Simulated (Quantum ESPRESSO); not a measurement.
## Li2O (Fm-3m): a worked LO-TO splitting

Aim: work out the LO frequency and the static dielectric constant of Li2O (Fm-3m) from one linear-response run, then check them.

Main program and level: Quantum ESPRESSO 7.5; DFT LDA, scalar-relativistic, plane waves, PseudoDojo norm-conserving pseudopotentials.

### Step 1. The relaxed structure

The structure is cubic, space group Fm-3m (No. 225). The conventional cell has a = 4.491 Å, b = 4.491 Å, c = 4.491 Å, α = 90.00°, β = 90.00°, γ = 90.00°. Li has 4 O at 1.94 Å nearest. Nearest to O lie 8 Li at 1.94 Å. Farther neighbours and most contacts between anions are not listed.

As a file:

```
CELL_PARAMETERS angstrom
-2.24555 0.00000 2.24555
0.00000 2.24555 2.24555
-2.24555 2.24555 0.00000
ATOMIC_POSITIONS crystal
Li 0.75000 0.75000 0.75000
Li 0.25000 0.25000 0.25000
O 0.00000 0.00000 0.00000
```

This is the cell after its relaxation at this level of theory, not the database cell from which that began.

### Step 2. What the response run gave

A linear-response run on the relaxed cell, with the response to an electric field; only its zone-centre results are used. Cutoff 84 Ry, k mesh 12×12×12.

The program printed:

```text
[banners, grids, parts of the stress and lines that vanish by symmetry left out]
Program PHONON v.7.5
     Reading xml data from directory:

[...]
Exchange-correlation= PW
                           (   1   4   0   0   0   0   0)
[...]
kinetic-energy cut-off    =      84.0000  Ry
     charge density cut-off    =     336.0000  Ry
     convergence threshold     =      1.0E-18
[...]
Exchange-correlation= PW
                           (   1   4   0   0   0   0   0)
[...]
q = (   0.0000000   0.0000000   0.0000000 )
     49 Sym.Ops. (with q -> -q+G )
     G cutoff =  613.0302  (  16049 G-vectors)     FFT grid: ( 36, 36, 36)
     number of k points=    72
[...]
Mode symmetry, O_h (m-3m)  point group:
[...]
Dielectric constant
[...]
End of electric fields calculation
          Dielectric constant in cartesian axis
          (       2.897461117       0.000000000       0.000000000 )
          (       0.000000000       2.897461117       0.000000000 )
          (       0.000000000      -0.000000000       2.897461117 )
          Effective charges (d Force / dE) in cartesian axis without acoustic sum rule applied (asr)
           atom    1  Li    Mean Z*:        0.88897
      Ex  (        0.88897        0.00000        0.00000 )
      Ey  (        0.00000        0.88897       -0.00000 )
      Ez  (        0.00000        0.00000        0.88897 )
           atom    2  Li    Mean Z*:        0.88897
      Ex  (        0.88897        0.00000        0.00000 )
      Ey  (        0.00000        0.88897        0.00000 )
      Ez  (       -0.00000       -0.00000        0.88897 )
           atom    3  O     Mean Z*:       -1.77787
      Ex  (       -1.77787       -0.00000        0.00000 )
      Ey  (       -0.00000       -1.77787       -0.00000 )
      Ez  (        0.00000       -0.00000       -1.77787 )
          Effective charges Sum: Mean:        0.00007
[...]
Effective charges (d Force / dE) in cartesian axis with asr applied:
           atom    1  Li    Mean Z*:        0.88895
[...]
atom    2  Li    Mean Z*:        0.88895
[...]
atom    3  O     Mean Z*:       -1.77790
[...]
Representation #   1 modes #   1   2   3
[...]
End of self-consistent calculation
     Convergence has been achieved
     Representation #   2 modes #   4   5   6
[...]
End of self-consistent calculation
     Convergence has been achieved
     Representation #   3 modes #   7   8   9
[...]
End of self-consistent calculation
     Convergence has been achieved
[...]
Dielectric constant in cartesian axis
          (       2.897461117       0.000000000       0.000000000 )
          (       0.000000000       2.897461117       0.000000000 )
          (       0.000000000      -0.000000000       2.897461117 )
          Effective charges (d Force / dE) in cartesian axis without acoustic sum rule applied (asr)
           atom    1  Li    Mean Z*:        0.88897
      Ex  (        0.88897        0.00000        0.00000 )
      Ey  (        0.00000        0.88897       -0.00000 )
      Ez  (        0.00000        0.00000        0.88897 )
           atom    2  Li    Mean Z*:        0.88897
      Ex  (        0.88897        0.00000        0.00000 )
      Ey  (        0.00000        0.88897        0.00000 )
      Ez  (       -0.00000       -0.00000        0.88897 )
           atom    3  O     Mean Z*:       -1.77787
      Ex  (       -1.77787       -0.00000        0.00000 )
      Ey  (       -0.00000       -1.77787       -0.00000 )
      Ez  (        0.00000       -0.00000       -1.77787 )
          Effective charges Sum: Mean:        0.00007
[...]
Effective charges (d Force / dE) in cartesian axis with asr applied:
           atom    1  Li    Mean Z*:        0.88895
[...]
atom    2  Li    Mean Z*:        0.88895
[...]
atom    3  O     Mean Z*:       -1.77790
[...]
q = (    0.000000000   0.000000000   0.000000000 )
[...]
freq (    1) =       0.075060 [THz] =       2.503717 [cm-1]
     freq (    2) =       0.075060 [THz] =       2.503717 [cm-1]
     freq (    3) =       0.075060 [THz] =       2.503717 [cm-1]
     freq (    4) =      14.421417 [THz] =     481.046686 [cm-1]
     freq (    5) =      14.421417 [THz] =     481.046686 [cm-1]
     freq (    6) =      14.421417 [THz] =     481.046686 [cm-1]
     freq (    7) =      16.872609 [THz] =     562.809652 [cm-1]
     freq (    8) =      16.872609 [THz] =     562.809652 [cm-1]
     freq (    9) =      16.872609 [THz] =     562.809652 [cm-1]
[...]
Mode symmetry, O_h (m-3m)  point group:
     freq (   1-   3) =          2.5  [cm-1]   --> T_1u G_15  G_4- I
     freq (   4-   6) =        481.0  [cm-1]   --> T_1u G_15  G_4- I
     freq (   7-   9) =        562.8  [cm-1]   --> T_2g G_25' G_5+ R

   JOB DONE.
```

```csv
quantity,value
cell volume Ω (Å³),22.646
mass of Li (u),6.940
mass of O (u),15.999
"Born charge of Li, raw (e)",0.889
"Born charge of O, raw (e)",-1.778
ε∞,2.897
ω(TO) after the sum rule (cm⁻¹),481.0
```

### Step 3. The calculation

The charges must sum to zero over the cell; taking off their mean, 0.000 e, leaves Z* = -1.778 e on O. In the polar mode O moves against the two Li, so the reduced mass is μ = 16.00 × 13.88 / 29.88 = 7.432 u.

A longitudinal wave builds up a field that adds to the restoring force: ω(LO)² = ω(TO)² + 4π Z*² / (μ Ω ε∞), in Hartree atomic units. With μ = 13548 electron masses and Ω = 152.82 bohr³ the second term is 6.6214e-06 Ha², or 318945 cm⁻² (1 Ha = 219474.6 cm⁻¹).

So ω(LO) = √(231399 + 318945) = 741.9 cm⁻¹, and by the Lyddane-Sachs-Teller relation ε₀ = ε∞ (ω(LO)/ω(TO))² = 6.89.

### Step 4. Check against the program

The analysis program adds the same non-analytic term to the full matrix, here for q along (1 0 0).

The program printed:

```text
[banners, grids, parts of the stress and lines that vanish by symmetry left out]
[banner, memory and clock lines left out]
Program DYNMAT v.7.5

     Reading Dynamical Matrix from file g.dyn
     ...Force constants read
     ...epsilon and Z* read

     Polarizability (A^3 units)
     multiply by 0.612562 for Clausius-Mossotti correction
         3.419479    0.000000    0.000000
         0.000000    3.419479   -0.000000
         0.000000    0.000000    3.419479

     IR activities are in (D/A)^2/amu units

# mode   [cm-1]    [THz]      IR
    1     -0.00   -0.0000    0.0000
    2     -0.00   -0.0000    0.0000
[...]
8    562.80   16.8723    0.0000
    9    741.85   22.2400    9.8122

[end of the log left out, with the tail of the file of modes that dynmat.x writes under the same name]
```

ε₀ comes from the program's run without a direction of q.

```csv
quantity,by hand,program
ω(LO) (cm⁻¹),741.9,741.9
ε₀,6.89,6.89
```

### Step 5. Results

```json
{
 "TO mode": "481.0 cm⁻¹",
 "LO mode": "741.9 cm⁻¹",
 "static dielectric constant": "6.891"
}
```

The LO mode of Li2O (Fm-3m) lies at 742 cm⁻¹, 261 cm⁻¹ above the TO mode; the formula meets the program within 0.1 cm⁻¹, as it must for a cubic crystal with one polar mode. ω(LO)² − ω(TO)² goes with Z*²/ε∞: an error of 5 % in ε∞ would move the LO mode by 10.3 cm⁻¹, and semilocal functionals tend to overestimate ε∞. These are harmonic values at zero temperature, at the volume of this functional, for the structure held cubic; stability elsewhere in the zone is no part of this calculation.

Wall times in the study that this comes from, which may hold more runs than are used here (LDA, Li2O, 3 atoms, k-mesh 12×12×12, cutoff 84 Ry), on shared hosts:

| program | run | hardware | runs | wall time |
| --- | --- | --- | --- | --- |
| Quantum ESPRESSO's pw.x | SCF | 4 MPI ranks of Arm Neoverse V2 | 1 | 6 s |
| Quantum ESPRESSO's ph.x | phonons by linear response | 4 MPI ranks of Arm Neoverse V2 | 1 | 94 s |
| Quantum ESPRESSO's dynmat.x | zone-centre modes, IR and Raman | 1 thread of Arm Neoverse V2 | 2 | 0.47 s each |

Each time is that of one step. Some steps read the files of earlier runs, which need not all be listed here.

[Host names and launcher messages were left out of these logs when they were recorded.]

[Logs are printed without paths, hosts, clocks, repeated set-up lines and the standing remarks that a program may print on its own settings, such as how far it seeks lower states.]

[Hosts, paths, dates, database ids (printed as entryN), source tags and the programs' standing remarks are cut or masked in the printed files.]
